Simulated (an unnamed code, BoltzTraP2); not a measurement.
## CdS (Hawleyite): deformation potentials from strained cells

Aim: how do the band edges of CdS (Hawleyite) move and split under small strains? The cell was relaxed beforehand at this level; its volume lies 3.9 % under that of the starting entry.

Main program and level: unnamed code; DFT LDA, scalar-relativistic, plane waves, PAW.

## 1. The starting structure

The structure is cubic, space group F-43m (No. 216). Conventional cell: a = 5.757 Å, b = 5.757 Å, c = 5.757 Å, α = 90.00°, β = 90.00°, γ = 90.00°. Nearest to Cd lie 4 S at 2.49 Å. S has 4 Cd at 2.49 Å nearest. Farther neighbours and most contacts between anions are not listed.

## 2. Tighter thresholds

The runs that follow take small differences, which need a base closer to rest than an ordinary relaxation gives.

input.yaml reads:

```yaml
crystal:
  lattice:
    - [0.0, 2.8782541367, 2.8782541367]
    - [2.8782541367, 0.0, 2.8782541367]
    - [2.8782541367, 2.8782541367, 0.0]
  atoms:
    - { symbol: Cd, position: [0.0, 0.0, 0.0] }
    - { symbol: S, position: [0.75, 0.75, 0.75] }
kpoints:
  mp_grid: { grid: [8, 8, 8] }
hamiltonian:
  xc: lda
scf:
  occupations: { method: fixed }
output:
  forces: true
  stress: true
  eigenvalues: true
relax:
  adjacent_minimum: "off"
  f_tol: 0.001
  max_steps: 60
  cell: { stress_tol: 0.01 }
```

Started as:

```
$ dft run input.yaml --threads 2 --pin off --max-ram 5120MiB --backend cpu --events-out ev --progress --plain --runs-dir out
```

Numbers of over 12 decimals in the logs are rounded to 6 here.

Log:

```text
Engine: dft, x86_64-unknown-linux-gnu
Pseudopotentials: kind: paw
Pseudopotential: Cd, paw, valence charge 20, recommended cutoff 420 eV (normal), Cd.paw
Pseudopotential: S, paw, valence charge 6, recommended cutoff 420 eV (normal), S.paw
Functional definition: SPW92
  exchange = slater_x
  correlation = pw_c
Crystal: 2 atoms, lattice volume = 47.689 Å³
Basis set: ecut = 420 eV, 941 PW (Γ)
[...]
--- Relaxed structure (1 steps of the walk, 1 accepted, 1 SCFs on fresh bases) ---
  F+E_penalty+E_count = -8988.64474166 eV   max|allowed force component| = 1.388e-16 eV/Å   (the final SCF, on the basis selected at the relaxed cell)
  cell:  # Å, volume = 47.6889 Å³
    - [0.0, 2.8782541367, 2.8782541367]
    - [2.8782541367, 0.0, 2.8782541367]
    - [2.8782541367, 2.8782541367, 0.0]
  atoms:
    - { symbol: Cd, position: [0.0, 0.0, 0.0] }
    - { symbol: S, position: [0.750000, 0.750000, 0.750000] }
[key lines of the parts left out:]
SCF converged after 6 iterations
Free energy (F): -8988.644742 eV
Fermi energy:    7.204945 eV
P = ⅓ Tr σ = 0.0034 GPa (0.034 kbar)
```

Run time: 0.87 s. Hardware: 2 threads of AMD EPYC 9B45 (Zen 5), shared host; peak memory 0.43 GiB.

Little changed from the start: no atom moved by 0.005 Å and no cell edge by 0.1 %.

Numbers from this step:

```yaml
free_energy: -8988.6447 eV
pressure: 0.003372 GPa
energy_per_atom: -4494.3224 eV
volume_per_atom: 23.84 Å³
vbm_k: 0, 0, 0
cbm_k: 0, 0, 0
gap_on_the_ground_state_mesh: 0.9469 eV
direct_gap_on_the_ground_state_mesh: 0.9469 eV
```

## 3. Effective masses

The curvature is taken from levels at small steps around each extremum, in 13 directions and at two step lengths.

input.yaml, the sections that differ from step 2:

```yaml
scf:
  occupations: { method: gaussian, width: 0.01 }
  n_extra_bands: 8
output:
  eigenvalues: true
  eigenstates:
    kpoints:
      - [0.0, 0.0, 0.0]
      - [0.0, 0.003664707, 0.003664707]
      - [0.003664707, 0.0, 0.003664707]
      - [0.003664707, 0.003664707, 0.0]
      - [0.002591339, 0.002591339, 0.005182678]
      - [-0.002591339, 0.002591339, 0.0]
      - [0.002591339, 0.005182678, 0.002591339]
      - [-0.002591339, 0.0, 0.002591339]
      [... 98 more points cut here ...]
checkpoint:
  read: start.run
  write: ck
  compress: false
  write_wavefunctions: false
  write_every: 100000
# crystal, kpoints, hamiltonian: as in step 2
# relax: removed
```

Log:

```text
[...]
Crystal: 2 atoms, lattice volume = 47.689 Å³
Basis set: ecut = 420 eV, 941 PW (Γ)
Bands: 21, of which v1, the nominal top of the filled ones, is band 13 counted from 1 (12 counted from 0)
Symmetry: 24 space group operations
[...]
k-points: 29 of 512 (time reversal used)
[...]
--- Band table (eV; the first three rows and the last of 29) ---
  k-point 0: bands = [... 9 lower, -0.1728, 7.2049, 7.2049, 7.2049, 8.1519, 13.5281, 13.5281, 13.5281, ... 4 higher]
  k-point 1: bands = [... 9 lower, -0.1743, 6.0889, 7.0698, 7.0698, 9.0466, 13.2644, 13.7388, 13.7388, ... 4 higher]
  k-point 2: bands = [... 9 lower, -0.1687, 4.5343, 6.7670, 6.7670, 9.8264, 13.2970, 14.0624, 14.0624, ... 4 higher]
  k-point 28: bands = [... 9 lower, 0.5353, 3.0004, 4.6887, 4.8203, 12.4308, 12.6280, 14.2714, 14.9864, ... 4 higher]
[key lines of the parts left out:]
SCF converged after 2 iterations
Free energy (F): -8988.644742 eV
Fermi energy:    7.678467 eV
```

Wall time 1.4 s (2 threads); peak memory 0.42 GiB.

Numbers from this step:

| Item | Value |
| --- | --- |
| gap | 0.9469 eV |
| least direct gap at the extrema | 0.9469 eV |

Principal masses from central differences at 0.008 and 0.03 1/Å; none where several bands meet, where no mass tensor could be fitted or where the gap at the point is too small for a parabola. Band extrema:

```
      band  point  k1  k2  k3  valleys in the zone  degeneracy  E - E_VBM (eV)  direct gap there (eV)  m1 (m_e)  m2 (m_e)  m3 (m_e)  DOS mass of one valley (m_e)  conductivity mass (m_e)  non-parabolicity (1/eV)
conduction      Γ   0   0   0                    1           1          0.9469                 0.9469     0.105     0.105     0.105                         0.105                    0.105                        1
   valence      Γ   0   0   0                    1           3               0                 0.9469         -         -         -                             -                        -                        -
```

The refined gap is 0.947 eV, within a few meV of the value on the ground-state mesh. The valence top is threefold here, which spin–orbit coupling would split.

## 4. Strained cell: uniform, +0.5 %

Uniform scaling of the cell gives the volume potentials and the stiffness against it.

The cell differs from the one that the last finished run ended in (a 4.070 → 4.091 Å, b 4.070 → 4.091 Å, c 4.070 → 4.091 Å).

input.yaml reads:

```yaml
crystal:
  lattice:
    - [0.0, 2.8926454074, 2.8926454074]
    - [2.8926454074, 0.0, 2.8926454074]
    - [2.8926454074, 2.8926454074, 0.0]
  atoms:
    - { symbol: Cd, position: [0.0, 0.0, 0.0] }
    - { symbol: S, position: [0.75, 0.75, 0.75] }
kpoints:
  mp_grid: { grid: [6, 6, 6] }
hamiltonian:
  xc: lda
scf:
  occupations: { method: gaussian, width: 0.01 }
  n_extra_bands: 8
output:
  forces: true
  stress: true
  eigenvalues: true
  eigenstates: { kpoints: [[0.0, 0.0, 0.0], [0.0, 0.0, 0.0]] }
  write_potential: true
  volumetric_format: npy
```

Log:

```text
[...]
Crystal: 2 atoms, lattice volume = 48.408 Å³
Basis set: ecut = 420 eV, 941 PW (Γ)
Bands: 21, of which v1, the nominal top of the filled ones, is band 13 counted from 1 (12 counted from 0)
Symmetry: 24 space group operations
[...]
k-points: 16 of 216 (time reversal used)
[...]
k-point 0: bands = [... 9 lower, -0.3528, 6.9865, 6.9865, 6.9865, 7.9005, 13.3140, 13.3140, 13.3140, ... 4 higher]
  k-point 1: bands = [... 9 lower, -0.3540, 5.3737, 6.7659, 6.7659, 9.1209, 12.9645, 13.6435, 13.6435, ... 4 higher]
  k-point 2: bands = [... 9 lower, -0.3353, 3.3930, 6.3668, 6.3668, 9.7567, 13.5152, 13.8828, 13.8828, ... 4 higher]
  k-point 15: bands = [... 9 lower, 0.2792, 2.8452, 4.6437, 4.7342, 11.4793, 11.9811, 15.0009, 15.1406, ... 4 higher]
[key lines of the parts left out:]
SCF converged after 6 iterations
Free energy (F): -8988.639597 eV
Fermi energy:    7.443564 eV
P = ⅓ Tr σ = -0.9715 GPa (-9.715 kbar)
```

Run time: 0.43 s. Hardware: 2 threads; peak memory 0.39 GiB; 0.73 s of CPU time.

From the run's Fermi level; bands 1 to 13 are filled. Levels at the listed points:

```
k1  k2  k3  band 11 (eV)  band 12 (eV)  band 13 (eV)  band 14 (eV)  band 15 (eV)  band 16 (eV)
 0   0   0       -0.4571       -0.4571       -0.4571        0.4569          5.87          5.87
 0   0   0       -0.4571       -0.4571       -0.4571        0.4569          5.87          5.87
```

The pressure is -0.97 GPa.

The run ends at a pressure of -0.97 GPa.

## 5. Strained cell: uniform, -0.5 %

The opposite sign, so that central differences cancel the even orders.

The cell differs from the one that the last finished run ended in (a 4.091 → 4.050 Å, b 4.091 → 4.050 Å, c 4.091 → 4.050 Å).

input.yaml, the sections that differ from step 4:

```yaml
crystal:
  lattice:
    - [0.0, 2.863862866, 2.863862866]
    - [2.863862866, 0.0, 2.863862866]
    - [2.863862866, 2.863862866, 0.0]
  atoms:
    - { symbol: Cd, position: [0.0, 0.0, 0.0] }
    - { symbol: S, position: [0.75, 0.75, 0.75] }
# kpoints, hamiltonian, scf, output: as in step 4
```

Log:

```text
[...]
Crystal: 2 atoms, lattice volume = 46.977 Å³
Basis set: ecut = 420 eV, 941 PW (Γ)
Bands: 21, of which v1, the nominal top of the filled ones, is band 13 counted from 1 (12 counted from 0)
Symmetry: 24 space group operations
[...]
k-points: 16 of 216 (time reversal used)
[...]
k-point 0: bands = [... 9 lower, 0.0099, 7.4342, 7.4342, 7.4342, 8.4102, 13.7476, 13.7476, 13.7476, ... 4 higher]
  k-point 1: bands = [... 9 lower, 0.0084, 5.7878, 7.2006, 7.2006, 9.6304, 13.4167, 14.0898, 14.0898, ... 4 higher]
  k-point 2: bands = [... 9 lower, 0.0288, 3.7238, 6.7785, 6.7785, 10.2518, 14.0199, 14.3321, 14.3321, ... 4 higher]
  k-point 15: bands = [... 9 lower, 0.6902, 3.1451, 4.9548, 5.0700, 11.9061, 12.5115, 15.5187, 15.6291, ... 4 higher]
[key lines of the parts left out:]
SCF converged after 6 iterations
Free energy (F): -8988.639395 eV
Fermi energy:    7.922272 eV
P = ⅓ Tr σ = 1.0742 GPa (10.742 kbar)
```

Wall time 0.42 s (2 threads); peak memory 0.4 GiB.

From the run's Fermi level; bands 1 to 13 are filled. Levels at the listed points:

```
k1  k2  k3  band 11 (eV)  band 12 (eV)  band 13 (eV)  band 14 (eV)  band 15 (eV)  band 16 (eV)
 0   0   0       -0.4881       -0.4881       -0.4881         0.488         5.825         5.825
 0   0   0       -0.4881       -0.4881       -0.4881         0.488         5.825         5.825
```

The pressure is 1.07 GPa.

The run ends at a pressure of 1.07 GPa.

## 6. Strained cell: along z, +0.5 %

A stretch along z lowers the symmetry: it can split degenerate edges and shift valleys on the z axis against those on x and y.

The cell differs from the one that the last finished run ended in (a 4.050 → 4.081 Å, b 4.050 → 4.081 Å, c 4.050 → 4.070 Å).

input.yaml, the sections that differ from step 5:

```yaml
crystal:
  lattice:
    - [0.0, 2.8782541367, 2.8926454074]
    - [2.8782541367, 0.0, 2.8926454074]
    - [2.8782541367, 2.8782541367, 0.0]
  atoms:
    - { symbol: Cd, position: [0.0, 0.0, 0.0] }
    - { symbol: S, position: [0.75, 0.75, 0.75] }
# kpoints, hamiltonian, scf, output: as in step 5
```

Log:

```text
[...]
Crystal: 2 atoms, lattice volume = 47.927 Å³
Basis set: ecut = 420 eV, 941 PW (Γ)
Bands: 21, of which v1, the nominal top of the filled ones, is band 13 counted from 1 (12 counted from 0)
Symmetry: 8 space group operations
[...]
k-points: 30 of 216 (time reversal used)
[...]
k-point 0: bands = [... 9 lower, -0.2315, 7.1227, 7.1388, 7.1388, 8.0683, 13.4560, 13.4576, 13.4576, ... 4 higher]
  k-point 1: bands = [... 9 lower, -0.2332, 5.5097, 6.9019, 6.9154, 9.2887, 13.1133, 13.7865, 13.7953, ... 4 higher]
  k-point 2: bands = [... 9 lower, -0.2147, 3.5015, 6.4927, 6.5114, 9.9198, 13.6803, 14.0161, 14.0472, ... 4 higher]
  k-point 29: bands = [... 9 lower, 0.2392, 2.8980, 5.1032, 5.1032, 10.4002, 11.3497, 16.1561, 17.8776, ... 4 higher]
[key lines of the parts left out:]
SCF converged after 6 iterations
Free energy (F): -8988.641498 eV
Fermi energy:    7.603577 eV
P = ⅓ Tr σ = -0.3234 GPa (-3.234 kbar)
```

Run time: 0.62 s. Hardware: 2 threads; peak memory 0.43 GiB.

From the run's Fermi level; bands 1 to 13 are filled. Levels at the listed points:

```
k1  k2  k3  band 11 (eV)  band 12 (eV)  band 13 (eV)  band 14 (eV)  band 15 (eV)  band 16 (eV)
 0   0   0       -0.4808       -0.4648       -0.4648        0.4647         5.852         5.854
 0   0   0       -0.4808       -0.4648       -0.4648        0.4647         5.852         5.854
```

At this level the gap is 0.93 eV on the k-mesh of the self-consistent run, which can miss the band edges.

## 7. Strained cell: along z, -0.5 %

The same strain reversed: the difference of the two runs gives the linear term.

The cell differs from the one that the last finished run ended in (a 4.081 → 4.060 Å, b 4.081 → 4.060 Å, γ 59.8 → 60.2°).

Edit input.yaml of step 6 so:

```diff
@@ -2,4 +2,4 @@
   lattice:
-    - [0.0, 2.8782541367, 2.8926454074]
-    - [2.8782541367, 0.0, 2.8926454074]
+    - [0.0, 2.8782541367, 2.863862866]
+    - [2.8782541367, 0.0, 2.863862866]
     - [2.8782541367, 2.8782541367, 0.0]
```

Log:

```text
[...]
Crystal: 2 atoms, lattice volume = 47.450 Å³
Basis set: ecut = 420 eV, 941 PW (Γ)
Bands: 21, of which v1, the nominal top of the filled ones, is band 13 counted from 1 (12 counted from 0)
Symmetry: 8 space group operations
[...]
k-points: 30 of 216 (time reversal used)
[...]
k-point 0: bands = [... 9 lower, -0.1106, 7.2774, 7.2774, 7.2933, 8.2382, 13.6009, 13.6009, 13.6029, ... 4 higher]
  k-point 1: bands = [... 9 lower, -0.1123, 5.6477, 7.0468, 7.0602, 9.4585, 13.2640, 13.9348, 13.9445, ... 4 higher]
  k-point 2: bands = [... 9 lower, -0.0935, 3.6117, 6.6299, 6.6487, 10.0848, 13.8486, 14.1642, 14.1986, ... 4 higher]
  k-point 29: bands = [... 9 lower, 0.3854, 3.0444, 5.1868, 5.1868, 10.5056, 11.4480, 16.4210, 18.0699, ... 4 higher]
[key lines of the parts left out:]
SCF converged after 6 iterations
Free energy (F): -8988.641455 eV
Fermi energy:    7.765752 eV
P = ⅓ Tr σ = 0.3580 GPa (3.580 kbar)
```

The job ended after 0.64 s (2 threads; peak memory 0.42 GiB; 1.1 s of CPU time).

From the run's Fermi level; bands 1 to 13 are filled. Levels at the listed points:

```
k1  k2  k3  band 11 (eV)  band 12 (eV)  band 13 (eV)  band 14 (eV)  band 15 (eV)  band 16 (eV)
 0   0   0       -0.4884       -0.4884       -0.4724        0.4724         5.835         5.835
 0   0   0       -0.4884       -0.4884       -0.4724        0.4724         5.835         5.835
```

The run ends at a pressure of 0.36 GPa.

## 8. Strained cell: shear along [111], +0.5 %

A shear along [111] gives the trigonal potential and C44. The ions follow it, since the sublattices can shift against each other.

The cell differs from the one that the last finished run ended in (a 4.060 → 4.091 Å, b 4.060 → 4.091 Å, c 4.070 → 4.091 Å, α 59.9 → 59.3°, β 59.9 → 59.3°, γ 60.2 → 59.3°).

input.yaml, the sections that differ from step 7:

```yaml
crystal:
  lattice:
    - [0.0287825414, 2.8926454074, 2.8926454074]
    - [2.8926454074, 0.0287825414, 2.8926454074]
    - [2.8926454074, 2.8926454074, 0.0287825414]
  atoms:
    - { symbol: Cd, position: [0.0, 0.0, 0.0] }
    - { symbol: S, position: [0.75, 0.75, 0.75] }
relax:
  adjacent_minimum: "off"
  f_tol: 0.002
  max_steps: 30
# kpoints, hamiltonian, scf, output: as in step 7
```

Log:

```text
[...]
k-point 31: bands = [... 9 lower, 0.2203, 2.3998, 6.4157, 6.4157, 10.1188, 14.1171, 14.1171, 14.4681, ... 4 higher]
--- Relaxed structure (4 steps of the walk, 4 accepted, 0 SCFs on fresh bases) ---
  F+E_penalty+E_count = -8988.64053445 eV   max|allowed force component| = 5.560e-4 eV/Å
  atoms:
    - { symbol: Cd, position: [-0.00111701, -0.00111701, -0.00111701] }
    - { symbol: S, position: [0.751117, 0.751117, 0.751117] }
[key lines of the parts left out:]
SCF converged after 2 iterations
Free energy (F): -8988.640534 eV
Fermi energy:    7.689880 eV
P = ⅓ Tr σ = 0.0071 GPa (0.071 kbar)
```

It took 1.8 s on 2 threads; peak memory 0.42 GiB; 3.4 s of CPU time.

From the run's Fermi level; bands 1 to 13 are filled. Levels at the listed points:

```
k1  k2  k3  band 11 (eV)  band 12 (eV)  band 13 (eV)  band 14 (eV)  band 15 (eV)  band 16 (eV)
 0   0   0       -0.5229       -0.4613       -0.4613        0.4612         5.718         5.905
 0   0   0       -0.5229       -0.4613       -0.4613        0.4612         5.718         5.905
```

The relaxation ends 0.7 meV an atom lower, with a largest force component of 5.6e-4 eV/Å.

(Part 1 of 2 ends here.)

[Launcher and loader lines and one remark on files are left out of these logs.]

[Logs are printed without paths, hosts, clocks, repeated set-up lines and the standing remarks that a program may print on its own settings, such as how far it seeks lower states.]

[Hosts, paths, dates, database ids (printed as entryN), source tags and the programs' standing remarks are cut or masked in the printed files.]
